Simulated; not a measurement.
# How well the gap of GaCuSe2 (I-42d) can be computed, part 2 of 3

Wanted: the gap of GaCuSe2 (I-42d) by functionals, hybrids and G0W0, carried to the basis limit, with what remains uncertain.

Density functionals, hybrids, G0W0, plane waves, PAW. Known limits of the many-body steps: not at the basis limit; mesh may overstate the screening; screening runs away on this mesh; d shell near the gap, gap tends to lie low; no spin-orbit coupling; coarse k mesh.

So far. Step 3 (LDA): The gap stands −0.15 eV against PBE. Step 4 (PBEsol): The gap stands −0.07 eV against PBE.

In doubt: one-shot GW on d or f shells is unsure (steps 10, 11), so the values of those runs are not to be relied on.

## Step 5: PBE+SOC

Spin-orbit coupling can split or shift the edges; a non-collinear run measures by how much.

This step: DFT, PBE with spin-orbit coupling, plane waves, PAW; PAW set soft_1.

File input.yaml:

```yaml
crystal:
  lattice:
    - [-2.80955, 2.80955, 5.513]
    - [2.80955, -2.80955, 5.513]
    - [2.80955, 2.80955, -5.513]
  atoms:
    - { symbol: Ga, position: [0.5, 0.5, 0.0] }
    - { symbol: Ga, position: [0.25, 0.75, 0.5] }
    - { symbol: Cu, position: [0.0, 0.0, 0.0] }
    - { symbol: Cu, position: [0.75, 0.25, 0.5] }
    - { symbol: Se, position: [0.375, 0.37562, 0.50062] }
    - { symbol: Se, position: [0.62438, 0.125, 0.99938] }
    - { symbol: Se, position: [0.875, 0.87438, 0.49938] }
    - { symbol: Se, position: [0.12562, 0.625, 0.00062] }
kpoints:
  mp_grid: { grid: [6, 6, 6] }
  band_path:
    path:
      - [0.0, 0.0, 0.0]
      - [0.0, 0.0, 0.5]
      - [0.25, 0.25, 0.25]
      - [0.0, 0.5, 0.0]
      - [0.5, 0.5, -0.5]
      - [0.31492883, 0.68507117, -0.31492883]
      - [-0.31492883, 0.31492883, 0.31492883]
      - [-0.12985765, 0.12985765, 0.5]
    npoints: 1
hamiltonian:
  xc: pbe
  pseudopotentials: { kind: paw_fr, paw: { folder: soft_1 } }
scf:
  occupations: { method: fermi_dirac, width: 0.02 }
  n_extra_bands: 12
magnetization:
  noncollinear: true
  spin_orbit: true
output:
  eigenvalues: true
  forces: true
  stress: true
```

Run with:

```console
> dft run input.yaml --threads 3 --pin off --max-ram 92160MiB --backend cuda --events-out ev --progress --plain --runs-dir out --devices 1 --max-vram 13GiB
```

Numbers of over 12 decimals in the logs are rounded to 6 here.

What it wrote:

```text
[...]
GPUs: using 1 of 1 available (devices: 1).
[...]
non-collinear run that drives no moment, with spin-orbit: no starting moment large enough to seed its density (crystal.atoms[].spin), no starting occupations that ask for one, no magnetisation constraint and no magnetic field, so the semilocal B_xc is pinned to zero
[...]
k-point 1: bands = [... 124 lower, 8.1561, 8.1941, 8.3416, 8.3576, 9.8670, 9.9062, 10.7223, 10.7230, ... 8 higher]
  k-point 2: bands = [... 124 lower, 7.8522, 7.8700, 8.1509, 8.1783, 10.2409, 10.3212, 10.5085, 10.5379, ... 8 higher]
  k-point 29: bands = [... 124 lower, 7.6396, 7.6396, 7.6396, 7.6396, 10.4144, 10.4144, 10.4144, 10.4144, ... 8 higher]
[key lines of the parts left out:]
SCF converged after 12 iterations
Magnetization: |M| = 0.0000 μB,  M = (+0.0000, +0.0000, +0.0000) μB
Free energy (F): -42698.050666 eV
Fermi energy:    8.671843 eV
P = ⅓ Tr σ = 2.8594 GPa (28.594 kbar)
```

Elapsed: 13 s, on 1 × NVIDIA H100 80GB HBM3 (shared by 6 runs) with 3 threads of AMD EPYC 7R13 (Zen 3), shared host; peak memory 1.2 GiB; 27 s of CPU time.

This step gave:

```yaml
pressure: 2.859 GPa
gap: 0.2018 eV
valence_top_at: Γ
conduction_bottom_at: Γ
least_direct_gap: 0.2018 eV
```

The gap stands −0.03 eV against PBE.

## Step 6: r2SCAN

r2SCAN sits between gradient functionals and hybrids in what it does to gaps, at little more than semilocal cost.

This step: DFT, r2SCAN, plane waves, PAW; PAW set soft_1.

Changes to input.yaml since step 5:

```diff
@@ -28,10 +28,7 @@
 hamiltonian:
-  xc: pbe
-  pseudopotentials: { kind: paw_fr, paw: { folder: soft_1 } }
+  xc: r2scan
+  pseudopotentials: { kind: paw, paw: { folder: soft_1 } }
 scf:
-  occupations: { method: fermi_dirac, width: 0.02 }
-  n_extra_bands: 12
-magnetization:
-  noncollinear: true
-  spin_orbit: true
+  occupations: { method: fixed }
+  n_extra_bands: 6
 output:
```

What it wrote:

```text
[...]
GPUs: using 1 of 1 available (devices: 1).
[...]
GPU FFT provider: cuFFT
GPU libraries: cuBLAS 13.8.2, cuFFT 12.4.0, cuSOLVER 12.3.4
Crystal: 8 atoms, lattice volume = 174.069 Å³
Basis set: ecut = 500 eV, 4429 PW (Γ), exchange–correlation on 200×200×200 points (64 copies of the dense FFT grid, shifted against one another)
[...]
k-point 0: bands = [... 60 lower, 6.8623, 8.2150, 8.2150, 8.3451, 8.9786, 10.4978, 10.8682, 12.6430, ... 2 higher]
  k-point 1: bands = [... 60 lower, 6.9656, 7.3250, 7.9983, 8.1439, 9.9948, 10.7829, 11.6867, 12.4101, ... 2 higher]
  k-point 2: bands = [... 60 lower, 7.1789, 7.2045, 7.6814, 7.9721, 10.3644, 10.6103, 11.7971, 12.2446, ... 2 higher]
  k-point 29: bands = [... 60 lower, 7.1616, 7.1616, 7.4481, 7.4481, 10.4430, 10.4430, 10.5567, 10.5567, ... 2 higher]
[key lines of the parts left out:]
SCF converged after 12 iterations
Free energy (F): -42760.193786 eV
Fermi energy:    8.345062 eV
P = ⅓ Tr σ = 0.3141 GPa (3.141 kbar)
```

The job ended after 15 s (1 × NVIDIA H100 80GB HBM3 (shared by 6 runs) with 3 threads; peak memory 1.3 GiB).

Numbers from this step:

```
pressure             : 0.3141 GPa
gap                  : 0.6336 eV
valence top at       : Γ
conduction bottom at : Γ
least direct gap     : 0.6336 eV
```

The gap stands +0.40 eV against PBE.

## Step 7: HSE06

The screened hybrid is the usual rung above semilocal functionals: a quarter of exact exchange, cut off beyond a few ångström.

This step: DFT, HSE06, plane waves, PAW; PAW set soft_1.

Changes to input.yaml since step 6:

```diff
@@ -15,3 +15,3 @@
 kpoints:
-  mp_grid: { grid: [6, 6, 6] }
+  mp_grid: { grid: [4, 4, 4] }
   band_path:
@@ -28,3 +28,3 @@
 hamiltonian:
-  xc: r2scan
+  xc: hse06
   pseudopotentials: { kind: paw, paw: { folder: soft_1 } }
@@ -35,3 +35 @@
   eigenvalues: true
-  forces: true
-  stress: true
```

What it wrote:

```text
[...]
GPUs: using 1 of 1 available (devices: 1).
[...]
davidson cushion auto → on  (no smearing: the cushion is to keep the highest requested band from converging to the state above it; pin scf.eigensolver.cushion to override)
[...]
GPU FFT provider: cuFFT
GPU libraries: cuBLAS 13.8.2, cuFFT 12.4.0, cuSOLVER 12.3.4
Crystal: 8 atoms, lattice volume = 174.069 Å³
Basis set: ecut = 420 eV, 3451 PW (Γ)
[...]
Fermi energy:    7.764714 eV
[...]
--- Band table (eV; the first three rows and the last of 13) ---
  k-point 0: bands = [... 60 lower, 5.7558, 7.6456, 7.6456, 7.7647, 9.1944, 10.6384, 11.1426, 12.9224, ... 2 higher]
  k-point 1: bands = [... 60 lower, 6.1615, 6.2078, 6.9973, 7.4577, 10.5934, 11.0741, 12.1540, 12.5509, ... 2 higher]
  k-point 2: bands = [... 60 lower, 6.7851, 6.7851, 7.1619, 7.1619, 10.0806, 10.0806, 12.3629, 12.3629, ... 2 higher]
  k-point 12: bands = [... 60 lower, 6.3211, 6.3211, 6.6506, 6.6506, 10.6760, 10.6760, 10.6908, 10.6908, ... 2 higher]
[key lines of the parts left out:]
Free energy (F): -42702.324666 eV
```

Elapsed: 50 s, on 1 × NVIDIA H100 80GB HBM3 (shared by 6 runs) with 3 threads; peak memory 1.8 GiB; 1.8 min of CPU time.

This step gave:

```yaml
gap: 1.430 eV
valence_top_at: Γ
conduction_bottom_at: Γ
least_direct_gap: 1.430 eV
```

The gap stands +1.20 eV against PBE.

## Step 8: PBE0

PBE0 differs from HSE06 by long-range exchange, so the pair shows what that tail is worth.

This step: DFT, PBE0, plane waves, PAW; PAW set soft_1.

Changes to input.yaml since step 7:

```diff
@@ -28,3 +28,3 @@
 hamiltonian:
-  xc: hse06
+  xc: pbe0
   pseudopotentials: { kind: paw, paw: { folder: soft_1 } }
```

What it wrote:

```text
[...]
GPUs: using 1 of 1 available (devices: 1).
[...]
GPU FFT provider: cuFFT
GPU libraries: cuBLAS 13.8.2, cuFFT 12.4.0, cuSOLVER 12.3.4
Crystal: 8 atoms, lattice volume = 174.069 Å³
Basis set: ecut = 420 eV, 3451 PW (Γ)
Bands: 70, of which v1, the nominal top of the filled ones, is band 64 counted from 1 (63 counted from 0)
Symmetry: 8 space group operations
[...]
k-points: 13 of 64 (time reversal used)
[...]
Fermi energy:    7.418568 eV
[...]
--- Band table (eV; the first three rows and the last of 13) ---
  k-point 0: bands = [... 60 lower, 5.3525, 7.3004, 7.3004, 7.4186, 9.4684, 10.9652, 11.4894, 13.2786, ... 2 higher]
  k-point 1: bands = [... 60 lower, 5.7752, 5.8249, 6.6190, 7.1028, 10.9193, 11.4135, 12.5051, 12.8933, ... 2 higher]
  k-point 2: bands = [... 60 lower, 6.4143, 6.4143, 6.7936, 6.7936, 10.3986, 10.3986, 12.7075, 12.7075, ... 2 higher]
  k-point 12: bands = [... 60 lower, 5.9374, 5.9374, 6.2716, 6.2716, 11.0156, 11.0156, 11.0183, 11.0183, ... 2 higher]
[key lines of the parts left out:]
Free energy (F): -42702.344343 eV
```

It took 80 s on 1 × NVIDIA H100 80GB HBM3 (shared by 6 runs) with 3 threads; peak memory 1.9 GiB.

This step gave:

* gap: 2.050 eV
* valence top at: Γ
* conduction bottom at: Γ
* least direct gap: 2.050 eV

The gap stands +1.82 eV against PBE.

## Step 9: Dielectric tensor

The response to a uniform field gives ε∞, a yardstick for the screening that GW builds on its mesh.

This step: dielectric response by perturbation theory, PBE, plane waves, PAW; PAW set soft_1.

File input.yaml:

```yaml
crystal:
  lattice:
    - [-2.80955, 2.80955, 5.513]
    - [2.80955, -2.80955, 5.513]
    - [2.80955, 2.80955, -5.513]
  atoms:
    - { symbol: Ga, position: [0.5, 0.5, 0.0] }
    - { symbol: Ga, position: [0.25, 0.75, 0.5] }
    - { symbol: Cu, position: [0.0, 0.0, 0.0] }
    - { symbol: Cu, position: [0.75, 0.25, 0.5] }
    - { symbol: Se, position: [0.375, 0.37562, 0.50062] }
    - { symbol: Se, position: [0.62438, 0.125, 0.99938] }
    - { symbol: Se, position: [0.875, 0.87438, 0.49938] }
    - { symbol: Se, position: [0.12562, 0.625, 0.00062] }
kpoints:
  mp_grid: { grid: [6, 6, 6] }
hamiltonian:
  xc: pbe
  pseudopotentials: { kind: paw, paw: { folder: soft_1 } }
scf:
  occupations: { method: fixed }
dielectric: {}
```

What it wrote:

```text
GPUs: using 1 of 1 available (devices: 1).
[...]
GPU FFT provider: cuFFT
GPU libraries: cuBLAS 13.8.2, cuFFT 12.4.0, cuSOLVER 12.3.4
Crystal: 8 atoms, lattice volume = 174.069 Å³
Basis set: ecut = 420 eV, 3451 PW (Γ), exchange–correlation on 96×96×96 points (8 copies of the dense FFT grid, shifted against one another)
Bands: 77, of which v1, the nominal top of the filled ones, is band 64 counted from 1 (63 counted from 0)
Symmetry: 8 space group operations
k-points: 112 of 216 (irreducible under 1 space group operation, time reversal used)
[...]
GPU buffer pool allocated for 110592 grid points (all kernels)
[...]
SCF iter   1: F=—  HF=-42697.627852 eV  |F-HF|=—  |Δ(HF+E_count)|=         —  Δρ=5.70e-2  dr2=4.12e0  ethr=3.10e-3  ⟨swp⟩=4.2  Hψ=24162  notcnv=0  defer=1178
[...]
SCF iter  15: F=-42696.505774 eV  HF=-42696.505774 eV  |F-HF|=7.28e-12  |Δ(HF+E_count)|=  1.46e-11  Δρ=4.56e-8  dr2=4.12e-12  ethr=1.00e-12  ⟨swp⟩=9.2  Hψ=37641  notcnv=0
SCF 1 converged in 15 iterations: F = -42696.505774 eV  dr2 = 4.12e-12
[...]
the response reads at least the filled bands of the reference SCF and the lowest empty band at each k-point, and that SCF's band table does not vouch for those bands. The notice of the band table in this run's record says why
[...]
SCF converged after 15 iterations
Free energy (F): -42696.505774 eV
[...]
Internal energy: -42696.505774 eV  (E = F + TS)
E sigma→0 (E₀):  -42696.505774 eV
Fermi energy:    8.537934 eV
[...]
--- Band table (eV; the first three rows and the last of 112) ---
  k-point 0: bands = [... 60 lower, 7.0087, 8.4100, 8.4100, 8.5379, 8.7717, 10.4449, 10.8130, 12.5284, ... 9 higher]
  k-point 1: bands = [... 60 lower, 7.1241, 7.4335, 8.1779, 8.3381, 9.8847, 10.7234, 11.6081, 12.2554, ... 9 higher]
  k-point 2: bands = [... 60 lower, 7.3216, 7.3716, 7.8547, 8.1623, 10.2839, 10.5211, 11.6543, 12.0027, ... 9 higher]
  k-point 111: bands = [... 60 lower, 7.3113, 7.3113, 7.6284, 7.6284, 10.4158, 10.4158, 10.5003, 10.5003, ... 9 higher]
--- Dielectric response (ions clamped): 3 representative field directions + reference, inside a basis on a mesh of 1200 k-points (Σ response iterations 18) ---
  ε∞ (high-frequency dielectric tensor):
       11.245461     0.000000     0.000000
        0.000000    11.245461     0.000000
        0.000000     0.000000    11.033342
  Born effective charges Z* (e; rows j = field, columns β = displacement):
    site 0:
         2.56448   -0.27394    0.00000
         0.27394    2.56448   -0.00000
        -0.00000    0.00000    2.81781
    site 1:
         2.56448    0.27394   -0.00000
        -0.27394    2.56448   -0.00000
[...]
site 2:
[...]
site 3:
[...]
site 4:
[...]
site 5:
[...]
site 6:
[...]
-0.00000   -0.69404   -1.88283
    site 7:
        -2.02173   -0.00000    0.78458
         0.00000   -1.50754   -0.00000
         0.69404   -0.00000   -1.88283
  Z* charge neutrality: 2.175e-2 e pre-enforcement
  solved inside a basis spanned on kpoints, on 10×10×12 k-points, which do not settle them: ε∞ is read to err by 7.3e0, Z* by 2.0e0 e (field_mesh: kpoints solves on kpoints); Z* is corrected for what the basis lacks
```

Wall time 4.2 min (1 × NVIDIA H100 80GB HBM3 (shared by 6 runs) with 3 threads); peak memory 15 GiB.

This step gave:

* stated error of ε∞: 7.3

One over ε∞ averages 0.09, well under the quarter of exact exchange in PBE0, which by this rule of thumb may open the gap too far, though a start with so narrow a gap overstates ε∞.

High-frequency dielectric tensor:

```
11.25  0.00  0.00
 0.00 11.25  0.00
 0.00  0.00 11.03
```

## Step 10: G0W0, 4×4×4 mesh, 156 empty bands, screening to 54 eV, PAW set soft_1 files

G0W0 replaces the xc potential by the self-energy, built once from these orbitals. Only a window of levels is corrected, while the sums run over the empty bands that the input names. This step takes PAW set soft_1 files.

This step: G0W0 on PBE, plane waves, PAW; PAW set soft_1.

Changes to input.yaml since step 9:

```diff
@@ -15,3 +15,3 @@
 kpoints:
-  mp_grid: { grid: [6, 6, 6] }
+  mp_grid: { grid: [4, 4, 4] }
 hamiltonian:
@@ -21,2 +21,7 @@
   occupations: { method: fixed }
-dielectric: {}
+gw:
+  n_empty_bands: 156
+  ecut_chi: 54
+  qp_bands: [v2, c2]
+  qp_kpoints: band_edges
+  screening: { model: contour_deformation }
```

What it wrote:

```text
GPUs: using 1 of 1 available (devices: 1).
[...]
GPU FFT provider: cuFFT
GPU libraries: cuBLAS 13.8.2, cuFFT 12.4.0, cuSOLVER 12.3.4
Crystal: 8 atoms, lattice volume = 174.069 Å³
Basis set: ecut = 420 eV, 3451 PW (Γ)
Bands: 77, of which v1, the nominal top of the filled ones, is band 64 counted from 1 (63 counted from 0)
Symmetry: 8 space group operations
[...]
k-points: 13 of 64 (time reversal used)
[...]
11    66     10.4594   -12.3225    -3.2995   -16.1021  0.7141    10.9990    10.9395  root ?
    12    63      7.6311   -35.1890     6.1166   -28.6278  0.6388     7.1417     7.1865  root ?
    12    64      7.6311   -35.1890     6.1166   -28.6278  0.6388     7.1417     7.1865  root ?
    12    65     10.4165   -13.6609    -2.9229   -16.9469  0.7124    10.8041    10.7795  root
    12    66     10.4165   -13.6609    -2.9229   -16.9469  0.7124    10.8041    10.7795  root
[key lines of the parts left out:]
SCF converged after 11 iterations
Free energy (F): -42696.497043 eV
Fermi energy:    8.540614 eV
```

Elapsed: 36 s, on 1 × NVIDIA H100 80GB HBM3 (shared by 6 runs) with 3 threads; peak memory 1.4 GiB; 53 s of CPU time.

This step gave:

* bands summed: 220
* RPA ε∞ on this mesh (eigenvalues): 45.90, 45.90, 137.4
* plane waves in the screening matrix: 147
* G0W0 gap on the mesh: 1.066 eV
* k of the valence top: 0, 0, 0
* k of the conduction bottom: 0, 0, 0
* starting gap on the mesh: 0.2316 eV
* least direct G0W0 gap on the computed points: 1.066 eV

The gap on the mesh goes from 0.23 eV to 1.07 eV, a correction of +0.83 eV. The program marks an edge row as in doubt. Between the two edge states, bare exchange in place of the xc potential would open the gap by 8.64 eV, and correlation takes back 7.80 eV.

## Step 11: G0W0, 4×4×4 mesh, 443 empty bands, screening to 108 eV, PAW set soft_1 files

Another rung: the empty bands reach about as high as the screening cutoff, so the two stay in balance.

Changes to input.yaml since step 10:

```diff
@@ -22,4 +22,4 @@
 gw:
-  n_empty_bands: 156
-  ecut_chi: 54
+  n_empty_bands: 443
+  ecut_chi: 108
   qp_bands: [v2, c2]
```

What it wrote:

```text
GPUs: using 1 of 1 available (devices: 1).
[...]
GPU FFT provider: cuFFT
GPU libraries: cuBLAS 13.8.2, cuFFT 12.4.0, cuSOLVER 12.3.4
Crystal: 8 atoms, lattice volume = 174.069 Å³
Basis set: ecut = 420 eV, 3451 PW (Γ)
Bands: 77, of which v1, the nominal top of the filled ones, is band 64 counted from 1 (63 counted from 0)
Symmetry: 8 space group operations
[...]
k-points: 13 of 64 (time reversal used)
[...]
1    66     10.7663   -11.7510    -3.5081   -15.4295  0.7127    10.9407    10.9367  root
[...]
12    63      7.6311   -35.1890     6.2444   -28.6278  0.6343     7.2968     7.3143  root
    12    64      7.6311   -35.1890     6.2444   -28.6278  0.6343     7.2968     7.3143  root
    12    65     10.4165   -13.6609    -3.1007   -16.9469  0.7095    10.6065    10.6018  root
    12    66     10.4165   -13.6609    -3.1007   -16.9469  0.7095    10.6065    10.6018  root
[key lines of the parts left out:]
SCF converged after 11 iterations
Free energy (F): -42696.497043 eV
Fermi energy:    8.540614 eV
```

Elapsed: 51 s, on 1 × NVIDIA H100 80GB HBM3 (shared by 6 runs) with 3 threads; peak memory 2.2 GiB; 74 s of CPU time.

This step gave:

* bands summed: 507
* RPA ε∞ on this mesh (eigenvalues): 45.69, 45.69, 136.1
* plane waves in the screening matrix: 445
* G0W0 gap on the mesh: 0.7720 eV
* k of the valence top: 0, 0, 0
* k of the conduction bottom: 0, 0, 0
* starting gap on the mesh: 0.2316 eV
* least direct G0W0 gap on the computed points: 0.7720 eV

Against the run with 4×4×4 mesh, 156 empty bands, screening to 54 eV, PAW set soft_1 files, the gap moves by −0.29 eV.

[end of part 2 of 3]

[Paths, hosts, dates, memory and timing lines, banners, echoed tables and standing remarks are left out of the program output.]

[Logs are printed without paths, hosts, clocks, repeated set-up lines and the standing remarks that a program may print on its own settings, such as how far it seeks lower states.]

[Runs of the session that timed out or met a known fault of the program may be left out.]

[Cells called generated may have been cut or substituted from an entry of the Crystallography Open Database or the Materials Project.]

[Hosts, paths, dates, database ids (printed as entryN), source tags and the programs' standing remarks are cut or masked in the printed files.]
